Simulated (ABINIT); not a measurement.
# CdS (Greenockite): Bethe-Salpeter spectra with ABINIT

Wanted: excitons and ε₂ of CdS (Greenockite), with cost.

Method: PBE and many-body steps on it, plane waves, in ABINIT 10.8.3.

Most raw output is cut from this account.

The database entry behind the starting cell differs from later determinations by our own check (about 0.35 % long), so it need not match the best structure at ambient conditions.

### 1. The structure

It takes space group P6_3mc (No. 186, hexagonal). The conventional cell has a = 4.150 Å, b = 4.150 Å, c = 6.737 Å, α = 90.00°, β = 90.00°, γ = 120.00°. Cd has 4 S at 2.53 to 2.54 Å nearest. S has 4 Cd at 2.53 to 2.54 Å nearest. Farther neighbours and most contacts between anions are not listed.

The cell and positions come from the Crystallography Open Database and are kept as given unless a step says otherwise.

### 2. Empty states on the mesh, 3×3×2 mesh, 126 bands

This step: ABINIT 10.8.3; DFT, PBE, plane waves, norm-conserving pseudopotentials.

The sums over transitions need many empty states on a uniform mesh; this step solves for them.

run.abi

```
acell 3*1.0 Angstrom
rprim 
  4.149999999997 0.000000000001 0.000000000000
  -2.074999999999 3.594005425702 0.000000000000
  0.000000000000 0.000000000000 6.737000000000
ntypat 2
znucl 48 16
natom 4
typat 1 1 2 2
xred 
  0.333333333333 0.666666666667 0.000000000000
  0.666666666667 0.333333333333 0.500000000000
  0.333333333333 0.666666666667 0.375000000000
  0.666666666667 0.333333333333 0.875000000000
pp_dirpath "pseudos"
pseudos "Cd.upf, S.upf"
ecut 47
ngkpt 3 3 2
nshiftk 1
shiftk 0 0 0
kptopt 1
chksymbreak 0
iscf -2
irdden 1
istwfk *1
nband 126
nbdbuf 10
tolwfr 1e-09
nstep 60
prtvol 0
indata_prefix "in"
outdata_prefix "out"
tmpdata_prefix "tmp"
```

On the command line:

```console
$ OMP_NUM_THREADS=1 mpirun -n 4 abinit run.abi > log
```

Elapsed: 83 s, on 4 MPI ranks of Intel Xeon 6975P-C (Granite Rapids), shared host; peak memory 0.55 GiB.

This step gave:

```yaml
gap: 1.175 eV
k_of_the_valence_top: 0, 0, 0
k_of_the_conduction_bottom: 0, 0, 0
least_direct_gap: 1.175 eV
k_points_computed: 6
lowest_point_of_the_top_converged_band_above_the_valence_top: 47.23 eV
```

On this mesh the gap is 1.175 eV.

The density comes from a self-consistent run that is not shown.

### 3. Screening, 3×3×2 mesh, 116 bands, screening to 119.7 eV

The RPA dielectric matrix is built and inverted for each q.

This step: RPA screening on PBE, plane waves, norm-conserving pseudopotentials.

run.abi, as its differences from that of step 2:

```diff
@@ -22,10 +22,11 @@
 chksymbreak 0
-iscf -2
-irdden 1
 istwfk *1
-nband 126
-nbdbuf 10
-tolwfr 1e-09
-nstep 60
-prtvol 0
+occopt 1
+irdwfk 1
+optdriver 3
+nband 116
+ecuteps 4.4
+inclvkb 2
+awtr 1
+symchi 1
 indata_prefix "in"
```

Wall time 33 s (4 MPI ranks); peak memory 1.4 GiB; 2.2 min of CPU time.

Numbers from this step:

```yaml
eps_infinity_with_local_fields_on_this_mesh_along_the_program_s_q_direction: 13.89
the_same_without_local_fields: 14.70
plasma_frequency: 26.71 eV
plane_waves_in_the_screening_matrix: 313
```

Local fields lower ε∞ by 6 %. On a Γ-centred mesh this coarse the value itself is usually too large, while a short band sum pulls it down.

### 4. Self-energy, 3×3×2 mesh, 116 bands, screening to 119.7 eV

The self-energy is evaluated for the states that the input lists, and the levels follow from it, in one-shot runs by the linearised quasiparticle equation.

This step: G0W0 on PBE, plane waves, norm-conserving pseudopotentials.

run.abi, as its differences from that of step 3:

```diff
@@ -25,8 +25,15 @@
 irdwfk 1
-optdriver 3
+optdriver 4
 nband 116
+gwcalctyp 0
+ecutsigx 47
+symsigma 1
+nkptgw 1
+kptgw 
+  0.0000000000 0.0000000000 0.0000000000
+bdgw 
+  25 28
 ecuteps 4.4
-inclvkb 2
-awtr 1
-symchi 1
+irdscr 1
+ppmodel 1
 indata_prefix "in"
```

Elapsed: 5.5 s, on 4 MPI ranks; peak memory 1.2 GiB.

Numbers from this step:

- G0W0 gap on the points computed: 2.005 eV
- starting gap on the mesh: 1.175 eV
- k of the valence top: 0, 0, 0
- k of the conduction bottom: 0, 0, 0
- least direct G0W0 gap on the computed points: 2.005 eV

The gap on the mesh goes from 1.18 eV to 2.01 eV, a correction of +0.83 eV.

The gap opens by 0.830 eV; the next steps shift the empty bands rigidly by 0.830 eV.

### 5. Excitons

Optical absorption needs the electron-hole interaction, solved here in a basis of vertical transitions on the mesh.

This step: Bethe-Salpeter equation on PBE with a scissors shift, plane waves, norm-conserving pseudopotentials.

run.abi, as its differences from that of step 4:

```diff
@@ -25,15 +25,17 @@
 irdwfk 1
-optdriver 4
-nband 116
-gwcalctyp 0
-ecutsigx 47
-symsigma 1
-nkptgw 1
-kptgw 
-  0.0000000000 0.0000000000 0.0000000000
-bdgw 
-  25 28
-ecuteps 4.4
+optdriver 99
+bs_calctype 1
+mbpt_sciss 0.830 eV
+bs_loband 21
+nband 30
+bs_exchange_term 1
+bs_coulomb_term 11
+bs_coupling 0
+bs_algorithm 1
+bs_freq_mesh 0 8 0.05 eV
+zcut 0.15 eV
+ecuteps 4
+ecutwfn 23.5
+inclvkb 2
 irdscr 1
-ppmodel 1
 indata_prefix "in"
```

Wall time 9.2 s (4 MPI ranks); peak memory 0.56 GiB.

This step gave:

| Quantity | Value |
| --- | --- |
| direct gap of the transition levels | 2.005 eV |
| transitions in the window | 432 |
| first strong exciton (over a fiftieth of the strongest listed) | 1.794 eV |
| lowest state | 1.794 eV |
| binding of the lowest state below the direct gap | 0.2114 eV |
| Coulomb term of one mesh cell | 0.2416 eV |

The binding is 0.88 times the screened Coulomb term of one mesh cell (0.24 eV), so it is not shown settled.

The lowest state lies at 1.794 eV, 0.211 eV under the direct gap.

Lines within 3 meV are set at the lowest of them, and the highest group, which the list may cut short, is left out. Lines of the exciton spectrum (strongest = 100):

| position (eV) | lines merged | oscillator strength, relative |
| --- | --- | --- |
| 1.794 | 2 | 100 |
| 1.849 | 1 | 47 |
| 2.547 | 2 | 0.0 |
| 3.335 | 2 | 0.0 |
| 3.475 | 1 | 0.0 |
| 3.737 | 2 | 42 |
| 3.833 | 2 | 0.0 |

The ε₂ has structure finer than the step of the table below, so its rows give means over 0.2 eV, whole bins alone (the curve runs from 0 to 7.95 eV). Peaks (eV: height): BSE 1.80: 36.6, 3.75: 11.6, 4.50: 9.98, 5.35: 10.9, 7.40: 7.46; no electron-hole interaction 2.00: 31.1, 5.65: 13.0, 6.35: 12.1, 7.60: 9.83; Kohn-Sham, no shift 1.20: 31.5, 4.80: 13.2, 5.55: 12.2, 6.75: 9.81.

Mean over the three Cartesian directions of q; broadening 0.15 eV; transition window only. Limits: finite bands, cutoff and mesh; no spin-orbit coupling; coarse k mesh; exciton not shown settled in the k mesh. ε₂ against photon energy; means over each step:

| photon energy (eV) | BSE | no electron-hole interaction | Kohn-Sham, no shift |
| --- | --- | --- | --- |
| 0.2 | 0.126 | 0.0786 | 0.371 |
| 0.4 | 0.270 | 0.166 | 0.881 |
| 0.6 | 0.458 | 0.275 | 1.83 |
| 0.8 | 0.738 | 0.423 | 4.27 |
| 1.0 | 1.22 | 0.650 | 13.4 |
| 1.2 | 2.18 | 1.04 | 27.8 |
| 1.4 | 4.70 | 1.83 | 12.3 |
| 1.6 | 14.0 | 3.86 | 4.15 |
| 1.8 | 32.4 | 11.2 | 2.01 |
| 2.0 | 16.2 | 27.7 | 1.25 |
| 2.2 | 5.37 | 14.8 | 0.946 |
| 2.4 | 2.58 | 4.83 | 0.855 |
| 2.6 | 1.62 | 2.27 | 0.946 |
| 2.8 | 1.25 | 1.38 | 1.36 |
| 3.0 | 1.20 | 1.02 | 2.95 |
| 3.2 | 1.47 | 0.899 | 6.44 |
| 3.4 | 2.55 | 0.954 | 5.36 |
| 3.6 | 6.89 | 1.29 | 4.70 |
| 3.8 | 9.60 | 2.57 | 5.11 |
| 4.0 | 4.68 | 6.16 | 6.96 |
| 4.2 | 4.66 | 5.55 | 5.46 |
| 4.4 | 7.93 | 4.91 | 4.19 |
| 4.6 | 8.91 | 4.74 | 6.42 |
| 4.8 | 5.64 | 7.08 | 12.0 |
| 5.0 | 4.07 | 5.63 | 9.50 |
| 5.2 | 7.72 | 4.32 | 6.75 |
| 5.4 | 9.90 | 5.68 | 8.98 |
| 5.6 | 6.54 | 11.7 | 10.6 |
| 5.8 | 4.15 | 9.90 | 5.06 |
| 6.0 | 5.75 | 7.09 | 3.54 |
| 6.2 | 7.05 | 8.22 | 4.62 |
| 6.4 | 3.31 | 11.2 | 7.18 |
| 6.6 | 2.34 | 5.69 | 9.38 |
| 6.8 | 3.33 | 3.58 | 9.07 |
| 7.0 | 5.27 | 4.40 | 5.85 |
| 7.2 | 7.14 | 6.61 | 4.65 |
| 7.4 | 7.10 | 9.35 | 2.28 |
| 7.6 | 4.88 | 9.32 | 1.53 |
| 7.8 | 4.59 | 6.22 | 2.08 |

### 6. Triplet (no exchange term)

run.abi, as its differences from that of step 5:

```diff
@@ -29,4 +29,4 @@
 bs_loband 21
-nband 30
-bs_exchange_term 1
+nband 28
+bs_exchange_term 0
 bs_coulomb_term 11
@@ -34,3 +34,3 @@
 bs_algorithm 1
-bs_freq_mesh 0 8 0.05 eV
+bs_freq_mesh 0 6 0.05 eV
 zcut 0.15 eV
```

Elapsed: 4.8 s, on 4 MPI ranks; peak memory 0.55 GiB; 17 s of CPU time.

The lowest triplet lies at 1.759 eV; without spin-orbit coupling triplets are dark, so no spectrum is read.

### 7. Beyond Tamm-Dancoff

run.abi, as its differences from that of step 6:

```diff
@@ -30,5 +30,5 @@
 nband 28
-bs_exchange_term 0
+bs_exchange_term 1
 bs_coulomb_term 11
-bs_coupling 0
+bs_coupling 1
 bs_algorithm 1
```

It took 6.6 s on 4 MPI ranks; peak memory 0.56 GiB; 25 s of CPU time.

Numbers from this step:

```
direct gap of the transition levels              : 2.005 eV
transitions in the window                        : 216
lowest state                                     : 1.79 eV
binding of the lowest state below the direct gap : 0.2150 eV
Coulomb term of one mesh cell                    : 0.2416 eV
```

The binding is 0.89 times the screened Coulomb term of one mesh cell (0.24 eV), so it is not shown settled.

The lowest state lies at 1.790 eV, 0.215 eV under the direct gap.

Mean over the three Cartesian directions of q; broadening 0.15 eV; transition window only. Limits: finite bands, cutoff and mesh; no spin-orbit coupling; coarse k mesh; exciton not shown settled in the k mesh. ε₂ against photon energy; read off at these points:

| photon energy (eV) | BSE | no electron-hole interaction | Kohn-Sham, no shift |
| --- | --- | --- | --- |
| 0.00 | 0 | 0 | 0 |
| 0.15 | 0.0887 | 0.0577 | 0.267 |
| 0.30 | 0.184 | 0.119 | 0.585 |
| 0.50 | 0.338 | 0.214 | 1.23 |
| 0.65 | 0.490 | 0.302 | 2.14 |
| 0.80 | 0.699 | 0.417 | 4.03 |
| 0.95 | 1.01 | 0.573 | 9.00 |
| 1.15 | 1.75 | 0.901 | 29.5 |
| 1.30 | 2.87 | 1.33 | 21.5 |
| 1.45 | 5.39 | 2.09 | 8.32 |
| 1.60 | 12.4 | 3.66 | 3.93 |
| 1.75 | 30.9 | 7.66 | 2.27 |
| 1.80 | 35.3 | 10.3 | 1.95 |
| 1.95 | 20.1 | 26.3 | 1.35 |
| 2.10 | 8.00 | 25.5 | 1.04 |
| 2.25 | 3.99 | 10.0 | 0.883 |
| 2.40 | 2.40 | 4.56 | 0.831 |
| 2.55 | 1.66 | 2.56 | 0.874 |
| 2.75 | 1.22 | 1.49 | 1.15 |
| 2.90 | 1.09 | 1.13 | 1.77 |
| 3.05 | 1.11 | 0.949 | 3.56 |
| 3.20 | 1.30 | 0.873 | 7.11 |
| 3.40 | 2.15 | 0.922 | 5.04 |
| 3.55 | 4.29 | 1.12 | 5.19 |
| 3.70 | 9.73 | 1.62 | 3.98 |
| 3.75 | 10.5 | 1.94 | 4.18 |
| 3.85 | 7.50 | 3.05 | 5.81 |
| 4.00 | 4.03 | 6.63 | 7.25 |
| 4.20 | 4.16 | 5.19 | 5.55 |
| 4.35 | 5.75 | 5.37 | 4.19 |
| 4.50 | 9.00 | 4.07 | 4.22 |
| 4.65 | 7.55 | 5.17 | 7.56 |
| 4.80 | 5.01 | 7.63 | 13.1 |
| 5.00 | 3.46 | 5.56 | 9.39 |
| 5.15 | 5.32 | 4.51 | 6.96 |
| 5.30 | 9.90 | 4.01 | 6.24 |
| 5.35 | 10.0 | 4.44 | 7.12 |
| 5.45 | 8.19 | 6.50 | 10.3 |
| 5.65 | 5.00 | 12.9 | 8.94 |
| 5.80 | 3.53 | 9.51 | 3.95 |
| 5.95 | 4.05 | 7.64 | 2.31 |

### 8. Model screening

run.abi, as its differences from that of step 7:

```diff
@@ -29,8 +29,8 @@
 bs_loband 21
-nband 28
+nband 30
 bs_exchange_term 1
-bs_coulomb_term 11
-bs_coupling 1
-bs_algorithm 1
-bs_freq_mesh 0 6 0.05 eV
+bs_coulomb_term 21
+bs_coupling 0
+bs_algorithm 2
+bs_freq_mesh 0 8 0.05 eV
 zcut 0.15 eV
@@ -39,3 +39,6 @@
 inclvkb 2
-irdscr 1
+mdf_epsinf 13.89
+irdden 1
+bs_haydock_niter 300
+bs_haydock_tol -0.02 0
 indata_prefix "in"
```

Elapsed: 9.9 s, on 4 MPI ranks; peak memory 0.55 GiB.

Numbers from this step:

- direct gap of the transition levels: 2.005 eV
- transitions in the window: 432
- Coulomb term of one mesh cell: 0.2416 eV

### 9. Empty states on the mesh, 6×6×4 mesh, 42 bands

This step: DFT, PBE, plane waves, norm-conserving pseudopotentials.

run.abi

```
acell 3*1.0 Angstrom
rprim 
  4.149999999997 0.000000000001 0.000000000000
  -2.074999999999 3.594005425702 0.000000000000
  0.000000000000 0.000000000000 6.737000000000
ntypat 2
znucl 48 16
natom 4
typat 1 1 2 2
xred 
  0.333333333333 0.666666666667 0.000000000000
  0.666666666667 0.333333333333 0.500000000000
  0.333333333333 0.666666666667 0.375000000000
  0.666666666667 0.333333333333 0.875000000000
pp_dirpath "pseudos"
pseudos "Cd.upf, S.upf"
ecut 47
ngkpt 6 6 4
nshiftk 1
shiftk 0.11 0.21 0.31
kptopt 3
chksymbreak 0
iscf -2
irdden 1
istwfk *1
nband 42
nbdbuf 4
tolwfr 1e-09
nstep 60
prtvol 0
indata_prefix "in"
outdata_prefix "out"
tmpdata_prefix "tmp"
```

Run time: 4.8 min. Hardware: 4 MPI ranks; peak memory 1.4 GiB; 19 min of CPU time.

Numbers from this step:

| Quantity | Value |
| --- | --- |
| gap | 1.493 eV |
| k of the valence top | 0.0183, 0.035, 0.0775 |
| k of the conduction bottom | 0.0183, 0.035, 0.0775 |
| least direct gap | 1.493 eV |
| k points computed | 144 |
| lowest point of the top converged band, above the valence top | 11.32 eV |

On this mesh the gap is 1.493 eV.

### 10. Denser, shifted k mesh (6×6×4)

This step: Bethe-Salpeter equation on PBE with a scissors shift, plane waves, norm-conserving pseudopotentials.

run.abi, as its differences from that of step 9:

```diff
@@ -22,10 +22,23 @@
 chksymbreak 0
-iscf -2
+istwfk *1
+occopt 1
+irdwfk 1
+optdriver 99
+bs_calctype 1
+mbpt_sciss 0.830 eV
+bs_loband 21
+nband 31
+bs_exchange_term 1
+bs_coulomb_term 21
+bs_coupling 0
+bs_algorithm 2
+bs_freq_mesh 0 8 0.05 eV
+zcut 0.15 eV
+ecuteps 3
+ecutwfn 23.5
+inclvkb 2
+mdf_epsinf 13.89
 irdden 1
-istwfk *1
-nband 42
-nbdbuf 4
-tolwfr 1e-09
-nstep 60
-prtvol 0
+bs_haydock_niter 300
+bs_haydock_tol -0.02 0
 indata_prefix "in"
```

Wall time 9.1 min (4 MPI ranks); peak memory 5.7 GiB.

Numbers from this step:

| Property | Result |
| --- | --- |
| direct gap of the transition levels | 2.323 eV |
| transitions in the window | 4320 |
| Coulomb term of one mesh cell | 0.1208 eV |

### 11. Empty states on the mesh, 6×6×4 mesh, 42 bands

This step: DFT, PBE, plane waves, norm-conserving pseudopotentials.

run.abi, as its differences from that of step 10:

```diff
@@ -22,23 +22,10 @@
 chksymbreak 0
+iscf -2
+irdden 1
 istwfk *1
-occopt 1
-irdwfk 1
-optdriver 99
-bs_calctype 1
-mbpt_sciss 0.830 eV
-bs_loband 21
-nband 31
-bs_exchange_term 1
-bs_coulomb_term 21
-bs_coupling 0
-bs_algorithm 2
-bs_freq_mesh 0 8 0.05 eV
-zcut 0.15 eV
-ecuteps 3
-ecutwfn 23.5
-inclvkb 2
-mdf_epsinf 13.89
-irdden 1
-bs_haydock_niter 300
-bs_haydock_tol -0.02 0
+nband 42
+nbdbuf 4
+tolwfr 1e-09
+nstep 60
+prtvol 0
 indata_prefix "in"
```

It took 4.8 min on 4 MPI ranks; peak memory 1.4 GiB.

This step gave:

```
gap                                                           : 1.493 eV
k of the valence top                                          : 0.0183, 0.035, 0.0775
k of the conduction bottom                                    : 0.0183, 0.035, 0.0775
least direct gap                                              : 1.493 eV
k points computed                                             : 144
lowest point of the top converged band, above the valence top : 11.32 eV
```

On this mesh the gap is 1.493 eV.

(Continued in part 2 of 2.)

[Paths, hosts, dates, memory and timing lines, banners, echoed tables and standing remarks are left out of the program output.]

[Logs are printed without paths, hosts, clocks, repeated set-up lines and the standing remarks that a program may print on its own settings, such as how far it seeks lower states.]

[Runs of the session that timed out or met a known fault of the program may be left out.]

[Hosts, paths, dates, database ids (printed as entryN), source tags and the programs' standing remarks are cut or masked in the printed files.]

[G0W0 gaps are taken among the corrected bands and points alone; a level outside them can change the order at an edge.]

[Where the unnamed code stands beside ABINIT at settings called matched, ABINIT's density can come from a denser mesh and the files from another edition; pairs whose starting gaps differed by over 0.03 eV were left out, so agreement reads better than it is.]
